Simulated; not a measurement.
# Effective band structure of Nd3In

Aim: the bands of Nd3In unfolded onto the small cell's zone, to see what the superstructure does to them. Spin–orbit coupling is left out of the bands unless a step names it.

Program: an electronic-structure code. Level of theory: DFT, LDA+U, plane-wave PAW, default files, scalar-relativistic. Results are calculated unless marked as measured.

In doubt: a part-filled 4f shell, where there is one, can sit in one of many states, so energies may not be the lowest and differences between runs may mislead; derivatives with an open 4f shell can jump between states, which bears on forces and vibrations.

## 1. Starting point

Symmetry: Pm-3m, No. 221, cubic system. The conventional cell has a = 4.940 Å, b = 4.940 Å, c = 4.940 Å, α = 90.00°, β = 90.00°, γ = 90.00°. Nearest to Nd lie 8 Nd at 3.49 Å and 4 In at 3.49 Å. Nearest to In lie 12 Nd at 3.49 Å. Farther neighbours are not listed.

## 2. Unfolding onto the small cell

The supercell folds the bands of 4 small cells together. Projecting each state on the small cell's wave vectors undoes that and gives the initial-state part of what angle-resolved photoemission maps, without matrix elements.

Contents of input.yaml:

```yaml
crystal:
  lattice:
    - [4.94, 0.0, 0.0]
    - [0.0, 4.94, 0.0]
    - [0.0, 0.0, 4.94]
  atoms:
    - { symbol: Nd, position: [0.5, 0.5, 0.0], spin: 3.0 }
    - { symbol: Nd, position: [0.5, 0.0, 0.5], spin: 3.0 }
    - { symbol: Nd, position: [0.0, 0.5, 0.5], spin: 3.0 }
    - { symbol: In, position: [0.0, 0.0, 0.0] }
magnetization:
  spin_polarized: true
kpoints:
  mp_grid: { grid: [8, 8, 8] }
  band_path:
    path:
      - [[0.0, 0.0, 0.0], [0.0, 0.5, 0.0], [0.5, 0.5, 0.0], [0.0, 0.0, 0.0], [0.5, 0.5, 0.5], [0.0, 0.5, 0.0]]
      - [[0.5, 0.5, 0.5], [0.5, 0.5, 0.0]]
    npoints: 8
scf:
  occupations: { method: fermi_dirac, width: 0.05 }
  n_extra_bands: 10
hamiltonian:
  xc: lda
  pseudopotentials: { kind: paw }
  hubbard: [{ species: Nd, l: f, u_eff: 6 }]
output:
  forces: true
  stress: true
  dos:
    projected: true
    de: 0.05
    e_range: [-30, 12]
    nscf_kmesh: { grid: [10, 10, 10] }
  fatbands: true
  eigenstates:
    kpoints:
      - [0.0, 0.0, 0.0]
      - [0.0, 0.08333333, 0.0]
      - [0.0, 0.16666667, 0.0]
      - [0.0, 0.25, 0.0]
      - [0.0, 0.33333333, 0.0]
      - [0.0, 0.41666667, 0.0]
      # [... 44 more points ...]
      - [0.16666667, 0.0, 0.0]
      - [0.08333333, 0.0, 0.0]
    e_range: [-9.0, 4.0]
    unfold: { supercell_matrix: [[-1, 1, 1], [1, -1, 1], [1, 1, -1]] }
```

On the command line:

```console
$ dft run input.yaml --threads 4 --pin off --max-ram 10240MiB --backend cpu --events-out ev --progress --plain --runs-dir out
```

Numbers of over 12 decimals in the logs are rounded to 6 here.

The log of the run:

```text
Warning: the band count 38 (scf.n_extra_bands) hosts the net moment |M| = 9.0000 μB (N_el = 55) but caps the reachable moment at 2·n_bands − N_el = 21.0000 μB, below the 39 bands that the automatic rule leaves for it — a moment growing past the seed, or the majority channel's smearing tail, pins there with fewer empty majority states than that count leaves; raise or omit scf.n_extra_bands unless the cap is intended
Nd: projections on atomic orbitals take those of the free atom [Kr 4d10] 4f4 5s2 5p6 5d0 6s2, of charge +0.00 (hamiltonian.pseudopotentials.projection_atoms); the dataset's partial waves leave at most 1.1e-3 of an orbital's norm unspanned inside its sphere
In: projections on atomic orbitals take those of the free atom [Kr] 4d10 5s2 5p1, of charge +0.00 (hamiltonian.pseudopotentials.projection_atoms); the dataset's partial waves leave at most 3.8e-6 of an orbital's norm unspanned inside its sphere
scf.n_extra_bands = 10 over 28 filled bands (N_el = 55.0): the run solves 38 bands
Engine: dft, x86_64-unknown-linux-gnu
Pseudopotentials: kind: paw
Pseudopotential: Nd, paw, valence charge 14, recommended cutoff 420 eV (normal), Nd.paw
Pseudopotential: In, paw, valence charge 13, recommended cutoff 420 eV (normal), In.paw
Functional definition: SPW92
  exchange = slater_x
  correlation = pw_c
Crystal: 4 atoms, lattice volume = 120.554 Å³
Basis set: ecut = 420 eV, 2373 PW (Γ)
Bands: 52, of which v1, the nominal top of the filled ones, is band 28 counted from 1 (27 counted from 0)
Symmetry: 48 space group operations
Space group: Pm-3m (ITA 221), of the structure as read, at distance tolerance 4.9e-5 Å
Magnetic group: BNS 221.92 (UNI 1594), of the structure as read, at distance tolerance 4.9e-5 Å
k-points: 35 of 512
Non-local potential: Nd, projectors of the file, l = 0: 3, l = 1: 2, l = 2: 2, l = 3: 3
Non-local potential: In, projectors of the file, l = 0: 2, l = 1: 2, l = 2: 2, l = 3: 2
PAW form: soft (Blöchl's): semilocal exchange-correlation on the pseudo side does not see the compensation charge
PAW frozen core: Nd, regenerated for the run's functional, and the local potential with it (the file was generated under x = pbe(κ = 0.804, μ = 0.219515), c = pbe(β = 0.066725))
PAW frozen core: In, regenerated for the run's functional, and the local potential with it (the file was generated under x = pbe(κ = 0.804, μ = 0.219515), c = pbe(β = 0.066725))
PAW one-centre angular grid: Nd, 590 points (default); XC on 64 Gauss nodes
PAW one-centre angular grid: In, 590 points (default); XC on 64 Gauss nodes
Initial density: superposition of atomic densities (chi_scale 0.1, normalization cell, long waves kept (reshape's long-wave potential 0.00 eV rms))
Initial wavefunctions: pseudopotential atomic-orbital guess
Functional: x = slater, c = lda
SCF iter   1: F=—  HF=-26887.165342 eV  |F-HF|=—  |Δ(HF+E_count)|=         —  Δρ=5.14e-2 (↑4.49e-2 ↓5.14e-2)  dr2=6.50e0  dr2_m=1.99e0  M=9.663 μB ∫|m|=9.673 μB  β_m=0.30  ethr=3.10e-3  ⟨swp⟩=5.6  Hψ=13180  notcnv=0  defer=117
preconditioner: auto → Kerker (q_TF=auto, 2.394 Å⁻¹)  [metal: Δε(μ)=0.008 eV  Ē_g=11.912 eV  σ=0.050 eV  W_gap=0.04  n_scr=26 (ndim 8)  ℏωp=23.7 eV  f_vac=0.000  D(μ)=4.62/eV (n_scr^D=32)]
spin=Collinear: Kerker preconditioning applied to the charge; magnetization (m = ρ↑ − ρ↓) channel mixes plain (no charge-response kernel on spin).
SCF iter   2: F=—  HF=-26886.632174 eV  |F-HF|=—  |Δ(HF+E_count)|=   5.33e-1  Δρ=3.61e-2 (↑3.11e-2 ↓3.61e-2)  dr2=3.20e0  dr2_m=1.01e0  M=9.838 μB ∫|m|=9.849 μB  β_m=0.61  ethr=3.10e-3  ⟨swp⟩=2.1  Hψ=5947  notcnv=0
SCF iter   3: F=—  HF=-26886.275790 eV  |F-HF|=—  |Δ(HF+E_count)|=   3.56e-1  Δρ=3.84e-3 (↑3.47e-3 ↓3.84e-3)  dr2=1.05e-1  dr2_m=4.55e-3  M=10.105 μB ∫|m|=10.128 μB  β_m=0.69  ethr=3.10e-3  ⟨swp⟩=2.7  Hψ=7250  notcnv=0  defer=2
SCF iter   4: F=—  HF=-26886.288797 eV  |F-HF|=—  |Δ(HF+E_count)|=   1.30e-2  Δρ=1.35e-3 (↑1.28e-3 ↓1.35e-3)  dr2=6.63e-3  dr2_m=8.70e-4  M=10.223 μB ∫|m|=10.251 μB  β_m=0.85  ethr=1.91e-4  ⟨swp⟩=2.9  Hψ=6096  notcnv=0
SCF iter   5: F=—  HF=-26886.306479 eV  |F-HF|=—  |Δ(HF+E_count)|=   1.77e-2  Δρ=9.50e-4 (↑9.50e-4 ↓3.94e-4)  dr2=1.09e-3  dr2_m=2.80e-4  M=10.331 μB ∫|m|=10.361 μB  β_m=0.92  ethr=1.21e-5  ⟨swp⟩=3.0  Hψ=6739  notcnv=0
SCF iter   6: F=—  HF=-26886.307471 eV  |F-HF|=—  |Δ(HF+E_count)|=   9.92e-4  Δρ=1.74e-4 (↑1.58e-4 ↓1.74e-4)  dr2=5.81e-5  dr2_m=1.20e-5  M=10.349 μB ∫|m|=10.380 μB  β_m=0.93  ethr=1.98e-6  ⟨swp⟩=2.0  Hψ=7002  notcnv=0
SCF iter   7: F=—  HF=-26886.307645 eV  |F-HF|=—  |Δ(HF+E_count)|=   1.75e-4  Δρ=5.69e-5 (↑3.90e-5 ↓5.69e-5)  dr2=8.74e-6  dr2_m=8.17e-7  M=10.358 μB ∫|m|=10.389 μB  β_m=0.90  ethr=1.06e-7  ⟨swp⟩=2.5  Hψ=5839  notcnv=0
Bands: 38, of which v1, the nominal top of the filled ones, is band 28 counted from 1 (27 counted from 0)
Symmetry: 24 space group operations
k-points: 45 of 512
Initial density: handed on by an earlier stage of this run
SCF iter   1: F=—  HF=-26869.081309 eV  |F-HF|=—  |Δ(HF+E_count)|=         —  Δρ=5.89e-2 (↑5.89e-2 ↓5.20e-2)  dr2=4.79e0  dr2_m=2.65e0  M=-0.266 μB ∫|m|=15.078 μB  β_m=0.30  ethr=1.82e-6  ⟨swp⟩=11.7  Hψ=25806  notcnv=0
preconditioner: auto → Kerker (q_TF=auto, 2.394 Å⁻¹)  [metal: Δε(μ)=0.002 eV  Ē_g=10.997 eV  σ=0.050 eV  W_gap=0.01  n_scr=26 (ndim 8)  ℏωp=23.7 eV  f_vac=0.000  D(μ)=8.59/eV (n_scr^D=80)]
spin=Collinear: Kerker preconditioning applied to the charge; magnetization (m = ρ↑ − ρ↓) channel mixes plain (no charge-response kernel on spin).
SCF iter   2: F=—  HF=-26885.709341 eV  |F-HF|=—  |Δ(HF+E_count)|=    1.66e1  Δρ=2.69e-2 (↑2.69e-2 ↓1.01e-2)  dr2=5.47e-1  dr2_m=2.34e-1  M=9.066 μB ∫|m|=9.280 μB  β_m=0.31  ethr=1.82e-6  ⟨swp⟩=18.3  Hψ=25800  notcnv=2  defer=1
SCF iter   3: F=—  HF=-26885.955538 eV  |F-HF|=—  |Δ(HF+E_count)|=   2.46e-1  Δρ=1.87e-2 (↑1.87e-2 ↓8.24e-3)  dr2=2.29e-1  dr2_m=1.29e-1  M=9.334 μB ∫|m|=9.475 μB  β_m=0.53  ethr=1.82e-6  ⟨swp⟩=7.7  Hψ=13167  notcnv=0  defer=319
SCF iter   4: F=—  HF=-26886.340119 eV  |F-HF|=—  |Δ(HF+E_count)|=   3.85e-1  Δρ=4.89e-3 (↑4.89e-3 ↓2.83e-3)  dr2=1.03e-2  dr2_m=1.17e-2  M=9.998 μB ∫|m|=10.032 μB  β_m=0.65  ethr=1.82e-6  ⟨swp⟩=9.5  Hψ=14082  notcnv=0  defer=362
SCF iter   5: F=—  HF=-26886.374987 eV  |F-HF|=—  |Δ(HF+E_count)|=   3.49e-2  Δρ=1.02e-3 (↑9.61e-4 ↓1.02e-3)  dr2=2.30e-4  dr2_m=1.01e-3  M=10.270 μB ∫|m|=10.294 μB  β_m=0.82  ethr=1.82e-6  ⟨swp⟩=5.7  Hψ=9174  notcnv=0  defer=367
SCF iter   6: F=—  HF=-26886.378220 eV  |F-HF|=—  |Δ(HF+E_count)|=   3.23e-3  Δρ=4.38e-4 (↑3.96e-4 ↓4.38e-4)  dr2=9.87e-5  dr2_m=1.81e-4  M=10.359 μB ∫|m|=10.387 μB  β_m=0.91  ethr=4.19e-7  ⟨swp⟩=3.6  Hψ=7449  notcnv=0  defer=364
SCF iter   7: F=—  HF=-26886.378716 eV  |F-HF|=—  |Δ(HF+E_count)|=   4.95e-4  Δρ=2.23e-4 (↑2.22e-4 ↓2.23e-4)  dr2=8.89e-5  dr2_m=4.45e-5  M=10.390 μB ∫|m|=10.419 μB  β_m=0.96  ethr=1.79e-7  ⟨swp⟩=2.8  Hψ=6107  notcnv=0  defer=363
SCF iter   8: F=—  HF=-26886.378828 eV  |F-HF|=—  |Δ(HF+E_count)|=   1.12e-4  Δρ=1.49e-4 (↑1.49e-4 ↓1.37e-4)  dr2=5.01e-5  dr2_m=1.61e-5  M=10.402 μB ∫|m|=10.431 μB  β_m=0.98  ethr=1.62e-7  ⟨swp⟩=2.5  Hψ=4798  notcnv=0  defer=360
SCF iter   9: F=—  HF=-26886.378879 eV  |F-HF|=—  |Δ(HF+E_count)|=   5.09e-5  Δρ=5.96e-5 (↑5.96e-5 ↓5.78e-5)  dr2=9.13e-6  dr2_m=2.75e-6  M=10.412 μB ∫|m|=10.441 μB  β_m=0.99  ethr=9.11e-8  ⟨swp⟩=2.5  Hψ=5022  notcnv=0  defer=359
SCF iter  10: F=—  HF=-26886.378895 eV  |F-HF|=—  |Δ(HF+E_count)|=   1.64e-5  Δρ=1.42e-5 (↑1.42e-5 ↓8.57e-6)  dr2=3.87e-7  dr2_m=5.30e-8  M=10.418 μB ∫|m|=10.448 μB  β_m=0.99  ethr=1.66e-8  ⟨swp⟩=3.1  Hψ=6454  notcnv=0  defer=359
SCF iter  11: F=—  HF=-26886.378899 eV  |F-HF|=—  |Δ(HF+E_count)|=   3.37e-6  Δρ=1.16e-5 (↑1.16e-5 ↓4.43e-6)  dr2=1.03e-7  dr2_m=4.05e-8  M=10.418 μB ∫|m|=10.448 μB  β_m=1.00  ethr=1.82e-10  ⟨swp⟩=22.9  Hψ=31439  notcnv=0
SCF iter  12: F=—  HF=-26886.378901 eV  |F-HF|=—  |Δ(HF+E_count)|=   2.69e-6  Δρ=8.38e-6 (↑8.38e-6 ↓1.51e-6)  dr2=3.73e-8  dr2_m=1.97e-8  M=10.418 μB ∫|m|=10.447 μB  β_m=1.00  ethr=1.82e-10  ⟨swp⟩=9.8  Hψ=17817  notcnv=0
SCF iter  13: F=—  HF=-26886.378907 eV  |F-HF|=—  |Δ(HF+E_count)|=   5.65e-6  Δρ=7.66e-6 (↑7.66e-6 ↓1.29e-6)  dr2=1.81e-8  dr2_m=1.58e-8  M=10.418 μB ∫|m|=10.447 μB  β_m=1.00  ethr=6.78e-11  ⟨swp⟩=10.6  Hψ=19007  notcnv=0
SCF iter  14: F=—  HF=-26886.378910 eV  |F-HF|=—  |Δ(HF+E_count)|=   2.53e-6  Δρ=7.06e-6 (↑7.06e-6 ↓6.55e-7)  dr2=9.64e-9  dr2_m=1.39e-8  M=10.418 μB ∫|m|=10.448 μB  β_m=0.13  ethr=3.30e-11  ⟨swp⟩=7.9  Hψ=14774  notcnv=0
SCF iter  15: F=—  HF=-26886.378912 eV  |F-HF|=—  |Δ(HF+E_count)|=   2.19e-6  Δρ=6.68e-6 (↑6.68e-6 ↓9.06e-7)  dr2=1.14e-8  dr2_m=1.22e-8  M=10.418 μB ∫|m|=10.447 μB  β_m=0.14  ethr=1.75e-11  ⟨swp⟩=8.1  Hψ=15302  notcnv=0
SCF iter  16: F=—  HF=-26886.378920 eV  |F-HF|=—  |Δ(HF+E_count)|=   7.81e-6  Δρ=5.79e-6 (↑5.79e-6 ↓8.99e-7)  dr2=1.39e-8  dr2_m=9.08e-9  M=10.418 μB ∫|m|=10.448 μB  β_m=0.23  ethr=1.75e-11  ⟨swp⟩=10.5  Hψ=19221  notcnv=0
SCF iter  17: F=—  HF=-26886.378932 eV  |F-HF|=—  |Δ(HF+E_count)|=   1.29e-5  Δρ=4.05e-6 (↑4.05e-6 ↓1.01e-6)  dr2=8.22e-9  dr2_m=4.98e-9  M=10.418 μB ∫|m|=10.448 μB  β_m=0.75  ethr=1.75e-11  ⟨swp⟩=12.6  Hψ=20300  notcnv=0
SCF iter  18: F=-26886.378943 eV  HF=-26886.378943 eV  |F-HF|=2.65e-8  |Δ(HF+E_count)|=   1.03e-5  Δρ=2.01e-6 (↑2.01e-6 ↓1.39e-6)  dr2=3.86e-9  dr2_m=2.19e-9  M=10.419 μB ∫|m|=10.448 μB  ethr=1.49e-11  ⟨swp⟩=14.8  Hψ=22934  notcnv=0
SCF 1 converged in 18 iterations: F = -26886.378943 eV  dr2 = 3.86e-9
  greatest PAW one-centre occupation: 0.989 electrons in one spin orbital (limit 2), on the Nd atom at site 1 (counted from 0), in its partial waves of l = 0
Symmetry: 6 space group operations
k-points: 90 of 512
Initial density: read from a saved state, or passed on in memory by an earlier SCF of this step, an earlier step, the calling program or the single point that the run made first
Starting moments: Σ|m| = 9 μB on 3 of 4 sites; this step starts from the density that it was given
iter 1 solved again at ethr=1.09e-11 eV; its pass at ethr=1.82e-6 eV (dr2=6.00e-9 eV) is discarded
SCF iter   1: F=—  HF=-26886.378943 eV  |F-HF|=—  |Δ(HF+E_count)|=         —  Δρ=2.01e-6 (↑2.01e-6 ↓1.39e-6)  dr2=3.86e-9  dr2_m=2.19e-9  M=10.419 μB ∫|m|=10.448 μB  ethr=1.09e-11  ⟨swp⟩=1.9  Hψ=101622  notcnv=0
preconditioner: auto → Kerker (q_TF=auto, 2.394 Å⁻¹)  [metal: Δε(μ)=0.011 eV  Ē_g=12.909 eV  σ=0.050 eV  W_gap=0.05  n_scr=26 (ndim 8)  ℏωp=23.7 eV  f_vac=0.000  D(μ)=4.39/eV (n_scr^D=32)]
spin=Collinear: Kerker preconditioning applied to the charge; magnetization (m = ρ↑ − ρ↓) channel mixes plain (no charge-response kernel on spin).
SCF iter   2: F=—  HF=-26886.378832 eV  |F-HF|=—  |Δ(HF+E_count)|=   1.11e-4  Δρ=1.39e-4 (↑1.39e-4 ↓3.02e-5)  dr2=1.94e-5  dr2_m=4.12e-6  M=10.419 μB ∫|m|=10.449 μB  ethr=1.82e-6  ⟨swp⟩=1.9  Hψ=35952  notcnv=0
SCF iter   3: F=—  HF=-26886.378943 eV  |F-HF|=—  |Δ(HF+E_count)|=   1.11e-4  Δρ=1.20e-5 (↑1.20e-5 ↓1.00e-5)  dr2=1.52e-6  dr2_m=1.47e-8  M=10.419 μB ∫|m|=10.448 μB  ethr=1.04e-7  ⟨swp⟩=1.8  Hψ=15558  notcnv=0
SCF iter   4: F=-26886.378943 eV  HF=-26886.378943 eV  |F-HF|=4.73e-9  |Δ(HF+E_count)|=   1.63e-7  Δρ=1.04e-6 (↑1.04e-6 ↓8.53e-7)  dr2=9.31e-9  dr2_m=1.25e-10  M=10.419 μB ∫|m|=10.448 μB  ethr=1.82e-10  ⟨swp⟩=2.4  Hψ=17096  notcnv=0
SCF 2 converged in 4 iterations: F = -26886.378943 eV  dr2 = 9.31e-9
  greatest PAW one-centre occupation: 0.989 electrons in one spin orbital (limit 2), on the Nd atom at site 2 (counted from 0), in its partial waves of l = 0
an SCF along what the orbitals of the run's state read of its open shells (or to have them read: on a GPU, or by another smearing), with 42 of the crystal's symmetry operations given up (90 k-points in place of 35), reached no lower state that the run goes on to. This is no proof of a minimum
NSCF: frozen V_eff on 50 k-points
NSCF: frozen V_eff on 76 k-points
[...]
SCF converged after 25 iterations (7 of them in the search for the orbital order of the open f shells)
Magnetization: 10.4189 μB (32.7095 up, 22.2905 down)
Absolute magnetization: 10.4466 μB (∫|ρ↑−ρ↓|, with the PAW one-centre terms)
Spin contamination: 0.0153 ħ² per cell (⟨S²⟩ above its minimum at these occupations)
Per-site moments (μB) at R_I (Å): [(3.286334, 1.440907), (3.286334, 1.440907), (3.286334, 1.440907), (-0.0020635, 1.440907)]
Free energy (F): -26886.378943 eV
Harris-Foulkes:  -26886.378943 eV  (|F-HF|=2.65e-8)
Internal energy: -26886.342700 eV  (E = F + TS)
E sigma→0 (E₀):  -26886.360821 eV
Entropy (-TS):   -0.036243 eV (-9.061 meV/atom)
Fermi energy:    12.296167 eV
--- Per-component energies (eV) ---
  E_band       = -93.065675
  E_kinetic    = 1343.382622
  E_local      = -3169.056705  (includes V_loc(G=0)·N_el)
  E_nonlocal   = 495.479893
  E_hartree    = 1239.291288
  E_xc         = -891.776192
  E_vxc        = -839.975402  (∫ρ·V_xc dr)
  E_hubbard    = 0.764055  (on-site DFT+U / exact-exchange correction)
  E_vhub       = -25.905560  (the Hubbard potential's part of the band-sum identity)
  E_paw        = -20850.948705  (= ΣΔE_a)
  E_vpaw       = -375.572364  (= ΣTr[D̂ρ^β])
  E_aug_tail   = 0.000025  (compensation charges beyond the density's cutoff)
  E_ewald      = -5055.897746
  E_core_change = 2.418765  (= ΣΔE_core)
  E_smearing   = -0.036243  (= −TS)
  E_closure    = -0.000000  (closes the sum)
  Σ components = -26886.378943   (vs F -26886.378943, Δ=0.00e0)
--- Forces (eV/Å), atoms counted from 1 ---
  atom   1  Nd     0.00000000    -0.00000000    -0.00000000
  atom   2  Nd    -0.00000000    -0.00000000    -0.00000000
  atom   3  Nd     0.00000000    -0.00000000     0.00000000
  atom   4  In    -0.00000000    -0.00000000     0.00000000
  max |Σ_I F_I| component: 3.55e-29 eV/Å
--- Stress (GPa, compression-positive) ---
       -3.430537      -0.000000       0.000000
       -0.000000      -3.430537       0.000000
        0.000000       0.000000      -3.430537
  P = ⅓ Tr σ = -3.4305 GPa (-34.305 kbar)
--- Band table (eV; the first three rows and the last of 90) ---
  k-point 0 ↑: bands = [... 24 lower, 7.2048, 7.2048, 7.2048, 9.2561, 11.1215, 11.1215, 11.2007, 11.2007, ... 6 higher]
  k-point 1 ↑: bands = [... 24 lower, 7.1959, 7.1981, 7.2000, 9.4009, 10.9670, 11.2423, 11.2555, 11.2571, ... 6 higher]
  k-point 2 ↑: bands = [... 24 lower, 7.1767, 7.1812, 7.1901, 9.7443, 10.5024, 11.3523, 11.3566, 11.3568, ... 6 higher]
  k-point 44 ↓: bands = [... 24 lower, 14.0506, 14.0506, 14.0506, 14.7439, 14.8214, 14.8214, 14.8214, 15.0638, ... 6 higher]
Occupation matrices written to <dir>
```

Wall time 1.7 min (4 threads of Intel Xeon Platinum 8488C (Sapphire Rapids), shared host); peak memory 2.4 GiB.

Reading the cycles: dr2 is the Hartree energy of the density residual (eV), the measure of convergence; HF is the Harris–Foulkes estimate of the energy, which meets the free energy F at convergence.

This step gave:

```yaml
free_energy: -26886.3789 eV
energy_at_zero_smearing: -26886.3608 eV
smearing_term_ts: 0.03624 eV
fermi_energy: 12.30 eV
magnetization: 10.42 μB
absolute_magnetization: 10.45 μB
site_moments: 3.286, 3.286, 3.286, -0.002064 μB
symmetry_operations: 24
pressure: -3.431 GPa
zero_of_energy: Fermi level
share_of_occupied_states_in_no_projected_shell: 0.0015 of the occupied states in the window
dos_at_the_fermi_level: 3.912 states/eV/cell
```

A(k,E), total, spin up over k along the path and E. Zero: Fermi level.

Ten even steps from '0' (0.02 eV⁻¹) to '9' (2.87 eV⁻¹), each cell a mean:
```
345322122112223433333222343221
001100001112333101221231211100
000000001223221000111213310110
011232223221001111111002222332
211123653321000122111011123246
000002112211100000000231122111
000000000112210000001101100100
000021001000000000011000000000
000111110000000000000000000001
000000000000000000000000000000
000000000000000000000000000000
000000000000100000000000000000
222211111122232222222111222111
999987777777899999999888777777
334455555555444333445555555555
121111111111112212211111111111
310000000000000122000000000000
000000000000000000000000000000
000000000000000000000000000000
000000000000000000000000000000
000000000000000000000000000000
000000000000000000000000000000
```
Columns: k along the path (Å⁻¹) from 0 to 5.71 (not evenly spaced); rows upwards: E (eV) from -8.72 to 0.719.

(Part 1 of 2 ends here.)

[Logs are printed without paths, hosts, clocks, repeated set-up lines and the standing remarks that a program may print on its own settings, such as how far it seeks lower states.]

[Hosts, paths, dates, database ids (printed as entryN), source tags and the programs' standing remarks are cut or masked in the printed files.]

[Maps of the electrostatic potential energy from the program leave out the sawtooth potential of an applied field or a dipole correction, so their vacuum need not be flat; work functions include it.]
